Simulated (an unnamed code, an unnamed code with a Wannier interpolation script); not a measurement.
# In2O3 (R-3c): quasiparticle bands by Wannier interpolation, part 2 of 3

Aim: the G0W0 bands of In2O3 (R-3c) along the symmetry lines, with the gap off the mesh.

unnamed code; LDA, Wannier functions and G0W0, plane waves, PAW. Known limits of the many-body steps: not at the basis limit; no spin-orbit coupling.

So far. Step 2 (LDA bands): The gap is indirect, with the least direct gap 0.05 eV higher.

### 3. Wannier functions (In:5s In:5p O:2p) on 8×8×8

Localised functions give a small Hamiltonian that interpolates between mesh points at no cost.

This step: maximally localised Wannier functions, LDA, plane waves, PAW.

Contents of input.yaml:

```yaml
crystal:
  lattice:
    - [2.7435, 1.5839604635, 4.8366666667]
    - [-2.7435, 1.5839604635, 4.8366666667]
    - [0.0, -3.167920927, 4.8366666667]
  atoms:
    - { symbol: In, position: [0.35731, 0.35731, 0.35731] }
    - { symbol: In, position: [0.14269, 0.14269, 0.14269] }
    - { symbol: In, position: [0.64269, 0.64269, 0.64269] }
    - { symbol: In, position: [0.85731, 0.85731, 0.85731] }
    - { symbol: O, position: [0.548, 0.952, 0.25] }
    - { symbol: O, position: [0.25, 0.548, 0.952] }
    - { symbol: O, position: [0.952, 0.25, 0.548] }
    - { symbol: O, position: [0.452, 0.048, 0.75] }
    - { symbol: O, position: [0.75, 0.452, 0.048] }
    - { symbol: O, position: [0.048, 0.75, 0.452] }
kpoints:
  mp_grid: { grid: [4, 4, 4] }
hamiltonian:
  xc: lda
scf:
  occupations: { method: fixed }
  n_extra_bands: 67
output:
  wannier:
    kmesh: [8, 8, 8]
    projections:
      - { species: In, l: s, shell: 5 }
      - { species: In, l: p, shell: 5 }
      - { species: O, l: p, shell: 2 }
    minimise: true
    write_hr: true
    seedname: w
    conv_tol: 1.0e-07
    max_iter: 4000
    disentanglement:
      window: [2.65, 23.21]
      frozen_window: [2.65, 12.77]
      conv_tol: 1.0e-08
```

Launch:

```console
$ dft run input.yaml --threads 3 --pin off --max-ram 92160MiB --backend cuda --events-out ev --progress --plain --runs-dir out --devices 1 --max-vram 13GiB
```

Numbers of over 12 decimals in the logs are rounded to 6 here.

The log of the run:

```text
[...]
GPUs: using 1 of 1 available (devices: 1).
[...]
GPU FFT provider: cuFFT
GPU libraries: cuBLAS 13.8.2, cuFFT 12.4.0, cuSOLVER 12.3.4
Crystal: 10 atoms, lattice volume = 126.109 Å³
Basis set: ecut = 420 eV, 2453 PW (Γ)
Bands: 111, of which v1, the nominal top of the filled ones, is band 44 counted from 1 (43 counted from 0)
Symmetry: 12 space group operations
[...]
k-points: 13 of 64
[...]
GPU buffer pool allocated for 64000 grid points (all kernels)
[...]
SCF iter   1: F=—  HF=-25161.458586 eV  |F-HF|=—  |Δ(HF+E_count)|=         —  Δρ=1.99e-2  dr2=4.21e-1  ethr=1.77e-3  ⟨swp⟩=4.9  Hψ=4937  notcnv=0  defer=835
[...]
SCF iter   7: F=-25161.335771 eV  HF=-25161.335771 eV  |F-HF|=9.31e-10  |Δ(HF+E_count)|=   1.54e-9  Δρ=1.48e-6  dr2=2.47e-9  ethr=6.78e-11  ⟨swp⟩=1.0  Hψ=2581  notcnv=0
SCF 1 converged in 7 iterations: F = -25161.335771 eV  dr2 = 2.47e-9
[...]
NSCF: frozen V_eff on 13 k-points
the band table was solved once the SCF had ended and its energy, with any forces and stress, was formed, with the checks that follow a solve (5316 applications of the Hamiltonian). They found nothing against the state; the energy, forces and stress were not computed again (output.eigenvalues in the input reference)
[...]
the Wannier pass solved 68 of the 512 points of its mesh, and has the states at the others by symmetry: states obtained by the crystal's operations at points that were solved too leave a residual of 4.05e-13 eV (read by the count's bands and the next), within 8.33e-6 eV
SCF converged after 7 iterations
Free energy (F): -25161.335771 eV
[...]
Internal energy: -25161.335771 eV  (E = F + TS)
E sigma→0 (E₀):  -25161.335771 eV
Fermi energy:    8.582965 eV
[...]
--- Band table (eV; the first three rows and the last of 13) ---
  k-point 0: bands = [... 40 lower, 8.3119, 8.3119, 8.5433, 8.5433, 9.7670, 13.9976, 14.6637, 15.7477, ... 63 higher]
  k-point 1: bands = [... 40 lower, 8.1760, 8.1848, 8.4155, 8.5830, 11.3606, 14.4073, 14.5204, 15.1500, ... 63 higher]
  k-point 2: bands = [... 40 lower, 7.8119, 7.8119, 8.5250, 8.5250, 13.4488, 13.4488, 14.3145, 14.3145, ... 63 higher]
  k-point 12: bands = [... 40 lower, 8.3946, 8.3946, 8.3946, 8.3946, 12.8991, 12.8991, 15.5984, 15.5984, ... 63 higher]
Wannier search: line search 1 of at most 4000: gauge-dependent spread (as the search counts it) 14.8469255 Å², largest recent change 9.7e0 Å² and fall left 6.2e-2 Å² against conv_tol 1.0e-7 Å², 0 stops escaped
WARN: <dir> 580 periodic images of 580 elements of H(R) lie 4.88e-4 to 1.95e-3 Å beyond their element's nearest image, near the 9.77e-4 Å window within which an element is shared among its images; whether they share it moves the interpolated H(k) by 2.0e-3 eV (Frobenius norm, root mean square over the Brillouin zone); at the model's own mesh points H(k) does not change
```

Elapsed: 40 s, on 1 × NVIDIA H100 80GB HBM3 (shared by 6 runs) with 3 threads of AMD EPYC 7R13 (Zen 3), shared host; peak memory 1.9 GiB; 55 s of CPU time.

This step gave:

```
gauge-invariant spread     : 58.19 Å²
diagonal spread            : 0.03386 Å²
off-diagonal spread        : 7.050 Å²
total spread               : 65.27 Å²
least projectability       : 0.1912
localisation steps         : 29
disentanglement steps      : 148
r.m.s. interpolation error : 4.30e-4 eV
r.m.s. error near the gap  : 3.37e-4 eV
```

Near the gap the model misses directly solved bands by 0.3 meV r.m.s. and by 3 meV at most in the window tested. This tests the starting bands, not the corrections carried with them.

Wannier functions, by row:

| function | x (Å) | y (Å) | z (Å) | spread (Å²) | nearest atom | distance (Å) |
| --- | --- | --- | --- | --- | --- | --- |
| 1 | -0.567 | 0.649 | 5.091 | 3.224 | In1 | 0.867 |
| 2 | -0.567 | -0.649 | 2.164 | 3.224 | In2 | 0.867 |
| 3 | 0.567 | -0.649 | 9.419 | 3.224 | In3 | 0.867 |
| 4 | 0.567 | 0.649 | 12.35 | 3.224 | In4 | 0.867 |
| 5 | 0 | 0 | 6.107 | 2.848 | In1 | 0.923 |
| 6 | 0.846 | 0.167 | 5.091 | 3.224 | In1 | 0.867 |
| 7 | -0.279 | -0.816 | 5.092 | 3.225 | In1 | 0.867 |
| 8 | 0 | 0 | 1.148 | 2.848 | In2 | 0.923 |
| 9 | 0.846 | -0.167 | 2.164 | 3.224 | In2 | 0.867 |
| 10 | -0.279 | 0.816 | 2.163 | 3.224 | In2 | 0.867 |
| 11 | 0 | 0 | 8.403 | 2.848 | In3 | 0.923 |
| 12 | -0.846 | -0.167 | 9.419 | 3.224 | In3 | 0.867 |
| 13 | 0.279 | 0.816 | 9.418 | 3.224 | In3 | 0.867 |
| 14 | 0 | 0 | 13.36 | 2.848 | In4 | 0.923 |
| 15 | -0.846 | 0.167 | 12.35 | 3.224 | In4 | 0.867 |
| 16 | 0.279 | -0.816 | 12.35 | 3.225 | In4 | 0.867 |
| 17 | -1.115 | 1.583 | 8.452 | 0.805 | O5 | 0.014 |
| 18 | -1.115 | 1.597 | 8.474 | 0.831 | O5 | 0.018 |
| 19 | -1.081 | 1.571 | 8.467 | 0.895 | O5 | 0.031 |
| 20 | -0.815 | -1.757 | 8.464 | 0.768 | O6 | 0.005 |
| 21 | -0.846 | -1.757 | 8.459 | 0.881 | O6 | 0.03 |
| 22 | -0.799 | -1.729 | 8.469 | 0.881 | O6 | 0.03 |
| 23 | 1.929 | 0.173 | 8.464 | 0.768 | O7 | 0.005 |
| 24 | 1.897 | 0.173 | 8.469 | 0.881 | O7 | 0.03 |
| 25 | 1.945 | 0.145 | 8.459 | 0.881 | O7 | 0.03 |
| 26 | 1.115 | -1.57 | 6.056 | 0.831 | O8 | 0.018 |
| 27 | 1.115 | -1.585 | 6.033 | 0.805 | O8 | 0.014 |
| 28 | 1.081 | -1.597 | 6.048 | 0.895 | O8 | 0.031 |
| 29 | 0.815 | 1.757 | 6.046 | 0.768 | O9 | 0.005 |
| 30 | 0.846 | 1.757 | 6.051 | 0.881 | O9 | 0.03 |
| 31 | 0.799 | 1.729 | 6.041 | 0.881 | O9 | 0.03 |
| 32 | -1.929 | -0.173 | 6.046 | 0.768 | O10 | 0.005 |
| 33 | -1.897 | -0.173 | 6.041 | 0.881 | O10 | 0.03 |
| 34 | -1.945 | -0.145 | 6.051 | 0.881 | O10 | 0.03 |

Frozen up to 4.18 eV; above it the model need not follow the bands. Electronic bands along the path, in eV, zero at the valence-band top:

| point | band 41 | band 42 | band 43 | band 44 | band 45 | band 46 | band 47 | band 48 |
| --- | --- | --- | --- | --- | --- | --- | --- | --- |
| Γ | -0.28 | -0.28 | -0.05 | -0.05 | 1.18 | 5.41 | 6.07 | 7.16 |
| halfway | -0.24 | -0.24 | -0.08 | -0.08 | 2.57 | 5.26 | 6.30 | 7.23 |
| T | -0.20 | -0.20 | -0.20 | -0.20 | 4.31 | 4.31 | 7.04 | 7.04 |
| halfway | -0.56 | -0.56 | -0.22 | -0.22 | 4.83 | 4.83 | 6.65 | 6.65 |
| H2 | -0.35 | -0.35 | -0.16 | -0.16 | 5.47 | 5.47 | 5.79 | 5.79 |
| jump to H0 | -0.35 | -0.35 | -0.16 | -0.16 | 5.47 | 5.47 | 5.79 | 5.79 |
| halfway | -0.38 | -0.38 | -0.11 | -0.11 | 5.00 | 5.00 | 5.80 | 5.80 |
| L | -0.78 | -0.78 | -0.07 | -0.07 | 4.86 | 4.86 | 5.73 | 5.73 |
| halfway | -0.42 | -0.41 | -0.18 | -0.01 | 2.77 | 5.82 | 5.93 | 6.56 |
| Γ | -0.28 | -0.28 | -0.05 | -0.05 | 1.18 | 5.41 | 6.07 | 7.16 |
| halfway | -0.50 | -0.15 | -0.14 | 0.00 | 3.22 | 5.63 | 6.02 | 6.41 |
| S0 | -0.46 | -0.27 | -0.22 | -0.07 | 5.18 | 5.40 | 5.64 | 6.09 |
| jump to S2 | -0.46 | -0.27 | -0.22 | -0.07 | 5.18 | 5.40 | 5.64 | 6.09 |
| halfway | -0.54 | -0.31 | -0.14 | -0.05 | 5.12 | 5.40 | 6.20 | 6.29 |
| F | -0.56 | -0.35 | -0.09 | -0.04 | 5.10 | 5.39 | 6.40 | 6.47 |
| halfway | -0.46 | -0.31 | -0.26 | -0.07 | 3.08 | 5.89 | 5.96 | 6.77 |
| Γ | -0.28 | -0.28 | -0.05 | -0.05 | 1.18 | 5.41 | 6.07 | 7.16 |

The same for Kohn-Sham, solved directly:

| point | band 41 | band 42 | band 43 | band 44 | band 45 | band 46 | band 47 | band 48 |
| --- | --- | --- | --- | --- | --- | --- | --- | --- |
| Γ | -0.28 | -0.28 | -0.05 | -0.05 | 1.18 | 5.41 | 6.07 | 7.16 |
| T | -0.20 | -0.20 | -0.20 | -0.20 | 4.31 | 4.31 | 7.01 | 7.01 |
| H2 | -0.35 | -0.35 | -0.16 | -0.16 | 5.46 | 5.46 | 5.78 | 5.78 |
| H0 | -0.35 | -0.35 | -0.16 | -0.16 | 5.46 | 5.46 | 5.78 | 5.78 |
| L | -0.78 | -0.78 | -0.07 | -0.07 | 4.86 | 4.86 | 5.72 | 5.72 |
| Γ | -0.28 | -0.28 | -0.05 | -0.05 | 1.18 | 5.41 | 6.07 | 7.16 |
| S0 | -0.46 | -0.27 | -0.22 | -0.07 | 5.17 | 5.40 | 5.62 | 6.07 |
| S2 | -0.46 | -0.27 | -0.22 | -0.07 | 5.17 | 5.40 | 5.62 | 6.07 |
| F | -0.56 | -0.35 | -0.09 | -0.04 | 5.08 | 5.39 | 6.33 | 6.42 |
| Γ | -0.28 | -0.28 | -0.05 | -0.05 | 1.18 | 5.41 | 6.07 | 7.16 |

### 4. G0W0 at every point of the mesh: 4×4×4 mesh, 526 empty bands, screening to 150 eV

Now the one-shot GW correction: screening in the RPA, then the self-energy of the levels asked for.

This step: G0W0 on LDA, plane waves, PAW.

input.yaml, the sections that differ from step 3:

```yaml
scf:
  occupations: { method: fixed }
gw:
  n_empty_bands: 526
  ecut_chi: 150.0
  qp_bands: [v18, c1]
  screening: { model: contour_deformation }
# crystal, kpoints, hamiltonian: as in step 3
# output: removed
```

The log of the run:

```text
GPUs: using 1 of 1 available (devices: 1).
[...]
GPU FFT provider: cuFFT
GPU libraries: cuBLAS 13.8.2, cuFFT 12.4.0, cuSOLVER 12.3.4
Crystal: 10 atoms, lattice volume = 126.109 Å³
Basis set: ecut = 420 eV, 2453 PW (Γ)
Bands: 54, of which v1, the nominal top of the filled ones, is band 44 counted from 1 (43 counted from 0)
Symmetry: 12 space group operations
[...]
k-points: 13 of 64
[...]
GPU buffer pool allocated for 64000 grid points (all kernels)
[...]
SCF iter   1: F=—  HF=-25161.458859 eV  |F-HF|=—  |Δ(HF+E_count)|=         —  Δρ=1.99e-2  dr2=4.21e-1  ethr=1.77e-3  ⟨swp⟩=4.9  Hψ=2474  notcnv=0  defer=100
[...]
SCF iter   7: F=-25161.335771 eV  HF=-25161.335771 eV  |F-HF|=2.91e-10  |Δ(HF+E_count)|=   9.53e-9  Δρ=2.33e-6  dr2=7.72e-9  ethr=1.14e-10  ⟨swp⟩=9.2  Hψ=2435  notcnv=0
SCF 1 converged in 7 iterations: F = -25161.335771 eV  dr2 = 7.72e-9
[...]
G₀W₀ screening: q 1/13
[... further progress lines ...]
[...]
SCF converged after 7 iterations
Free energy (F): -25161.335771 eV
[...]
Internal energy: -25161.335771 eV  (E = F + TS)
E sigma→0 (E₀):  -25161.335771 eV
Fermi energy:    8.582943 eV
[...]
--- Band table (eV; the first three rows and the last of 13) ---
  k-point 0: bands = [... 40 lower, 8.3119, 8.3119, 8.5433, 8.5433, 9.7670, 13.9976, 14.6637, 15.7476, ... 6 higher]
  k-point 1: bands = [... 40 lower, 8.1759, 8.1848, 8.4155, 8.5829, 11.3606, 14.4073, 14.5204, 15.1499, ... 6 higher]
  k-point 2: bands = [... 40 lower, 7.8119, 7.8119, 8.5250, 8.5250, 13.4488, 13.4488, 14.3145, 14.3145, ... 6 higher]
  k-point 12: bands = [... 40 lower, 8.3946, 8.3946, 8.3946, 8.3946, 12.8990, 12.8990, 15.5984, 15.5984, ... 6 higher]
--- G₀W₀: contour deformation, 7 samples at zero and on the imaginary axis and 3 off it, 64 q-points, 526 empty bands' worth ---
  eigenvalues of the whole cell's RPA ε∞ on this k-mesh (on a slab, of 1 + 4πα/V) = 5.2001, 5.3359, 5.3359; static W/v taken at q = 0 is 0.188963
  bands read: the sum over 570 bands ends inside a degenerate multiplet in 1 slot, whose members it reads at an even weight; the widest, k=0: bands 570 to 571 (counted from 1) at 1/2 each
    ik  band        ε_KS         Σx   Σc(E_QP)       V_xc       Z   E_QP_lin       E_QP  E_QP is
     0    27      2.7991   -23.4392     4.9630   -17.9131  0.6848     2.2372     2.2360  root
     0    28      3.1807   -23.0923     5.0143   -17.5743  0.6736     2.6735     2.6769  root
     0    29      4.4570   -23.5245     4.9645   -17.9557  0.6968     3.8381     3.8527  root
     0    30      4.4570   -23.5245     4.9645   -17.9557  0.6968     3.8381     3.8527  root
     0    31      5.2137   -23.7074     4.8691   -18.2386  0.7134     4.6051     4.6141  root
     0    32      5.4582   -23.3688     4.4306   -18.4107  0.6956     4.9313     4.9308  root
     0    33      5.9028   -24.6942     5.0342   -18.9740  0.6946     5.2022     5.2168  root
     0    34      5.9028   -24.6942     5.0342   -18.9740  0.6946     5.2022     5.2168  root
     0    35      6.0195   -23.2560     5.0232   -17.5741  0.6938     5.3402     5.3608  root
     0    36      7.7848   -26.0264     4.2525   -21.3132  0.7340     7.3189     7.3241  root
     0    37      7.7848   -26.0264     4.2525   -21.3132  0.7340     7.3189     7.3241  root
     0    38      8.0948   -25.7615     4.4115   -20.9105  0.7303     7.6506     7.6553  root
     0    39      8.2158   -26.3897     4.8409   -20.9672  0.7271     7.6251     7.6342  root
     0    40      8.2158   -26.3897     4.8409   -20.9672  0.7271     7.6251     7.6342  root
[...]
12    41      8.3946   -26.8800     4.4487   -21.9071  0.7355     7.8638     7.8704  root
    12    42      8.3946   -26.8800     4.4487   -21.9071  0.7355     7.8638     7.8704  root
    12    43      8.3946   -26.8800     4.4487   -21.9071  0.7355     7.8638     7.8704  root
    12    44      8.3946   -26.8800     4.4487   -21.9071  0.7355     7.8638     7.8704  root
    12    45     12.8990   -13.4434    -3.7698   -18.1731  0.7859    13.8844    13.8590  root
```

The job ended after 2 min (1 × NVIDIA H100 80GB HBM3 (shared by 6 runs) with 3 threads; peak memory 1.8 GiB).

This step gave:

| Quantity | Value |
| --- | --- |
| bands summed | 570 |
| RPA ε∞ on this mesh (eigenvalues) | 5.200, 5.336, 5.336 |
| plane waves in the screening matrix | 543 |
| q-points in the mesh | 64 |
| G0W0 gap on the mesh | 2.419 eV |
| k of the valence top | 0, 0, 0.25 |
| k of the conduction bottom | 0, 0, 0 |
| starting gap on the mesh | 1.184 eV |
| Z at the valence top | 0.7336 |
| Z at the conduction bottom | 0.8122 |
| least direct G0W0 gap on the computed points | 2.459 eV |

The gap on the mesh goes from 1.18 eV to 2.42 eV, a correction of +1.24 eV. Between the two edge states, bare exchange in place of the xc potential would open the gap by 9.18 eV, and correlation takes back 7.94 eV.

### 5. Interpolating the corrections

A script adds the corrections, carried to the Wannier functions and back, to the LDA levels, along the path and on a 13×13×13 mesh.

- G0W0 gap over the zone: 2.406 eV
- conduction bottom at: Γ
- starting gap over the zone: 1.173 eV
- least direct G0W0 gap: 2.459 eV
- G0W0 gap on the mesh: 2.419 eV
- valence width, start: 5.795 eV
- valence width, G0W0: 5.841 eV
- gap by a rigid shift: 2.408 eV

Levels solved directly plus the interpolated quasiparticle correction. Limits: finite bands, cutoff and mesh; no spin-orbit coupling. The quasiparticle bands at the labelled points (eV, zero at the valence-band top of each set):

| point | band 41 | band 42 | band 43 | band 44 | band 45 |
| --- | --- | --- | --- | --- | --- |
| Γ | -0.28 | -0.28 | -0.05 | -0.05 | 2.41 |
| halfway | -0.26 | -0.26 | -0.09 | -0.09 | 3.87 |
| T | -0.20 | -0.20 | -0.20 | -0.20 | 5.81 |
| halfway | -0.59 | -0.59 | -0.24 | -0.24 | 6.39 |
| H2 | -0.38 | -0.38 | -0.17 | -0.17 | 7.07 |
| jump to H0 | -0.38 | -0.38 | -0.17 | -0.17 | 7.07 |
| halfway | -0.40 | -0.40 | -0.12 | -0.11 | 6.57 |
| L | -0.79 | -0.79 | -0.07 | -0.07 | 6.42 |
| halfway | -0.44 | -0.42 | -0.18 | -0.01 | 4.10 |
| Γ | -0.28 | -0.28 | -0.05 | -0.05 | 2.41 |
| halfway | -0.47 | -0.15 | -0.13 | 0.00 | 4.60 |
| S0 | -0.48 | -0.30 | -0.23 | -0.07 | 6.77 |
| jump to S2 | -0.48 | -0.30 | -0.23 | -0.07 | 6.77 |
| halfway | -0.60 | -0.33 | -0.14 | -0.05 | 6.69 |
| F | -0.63 | -0.36 | -0.08 | -0.04 | 6.67 |
| halfway | -0.46 | -0.32 | -0.28 | -0.06 | 4.44 |
| Γ | -0.28 | -0.28 | -0.05 | -0.05 | 2.41 |

The same for LDA:

| point | band 41 | band 42 | band 43 | band 44 | band 45 |
| --- | --- | --- | --- | --- | --- |
| Γ | -0.28 | -0.28 | -0.05 | -0.05 | 1.18 |
| T | -0.20 | -0.20 | -0.20 | -0.20 | 4.31 |
| H2 | -0.35 | -0.35 | -0.16 | -0.16 | 5.46 |
| H0 | -0.35 | -0.35 | -0.16 | -0.16 | 5.46 |
| L | -0.78 | -0.78 | -0.07 | -0.07 | 4.86 |
| Γ | -0.28 | -0.28 | -0.05 | -0.05 | 1.18 |
| S0 | -0.46 | -0.27 | -0.22 | -0.07 | 5.17 |
| S2 | -0.46 | -0.27 | -0.22 | -0.07 | 5.17 |
| F | -0.56 | -0.35 | -0.09 | -0.04 | 5.08 |
| Γ | -0.28 | -0.28 | -0.05 | -0.05 | 1.18 |

Corrections by starting level (eV, on the run's own energy scale, so only their differences matter):

| start | correction |
| --- | --- |
| -5.78 | −0.56 |
| -5.11 | −0.55 |
| -4.38 | −0.55 |
| -3.67 | −0.58 |
| -3.12 | −0.61 |
| -2.78 | −0.58 |
| -2.32 | −0.61 |
| -1.95 | −0.59 |
| -1.44 | −0.60 |
| -1.11 | −0.57 |
| -0.83 | −0.58 |
| -0.56 | −0.48 |
| -0.37 | −0.58 |
| -0.19 | −0.52 |
| -0.06 | −0.52 |
| -0.01 | −0.51 |
| 4.87 | +1.05 |

(Part 2 of 3 ends here.)

[Paths, hosts, dates, memory and timing lines, banners, echoed tables and standing remarks are left out of the program output.]

[Logs are printed without paths, hosts, clocks, repeated set-up lines and the standing remarks that a program may print on its own settings, such as how far it seeks lower states.]

[Runs of the session that timed out or met a known fault of the program may be left out.]

[Hosts, paths, dates, database ids (printed as entryN), source tags and the programs' standing remarks are cut or masked in the printed files.]
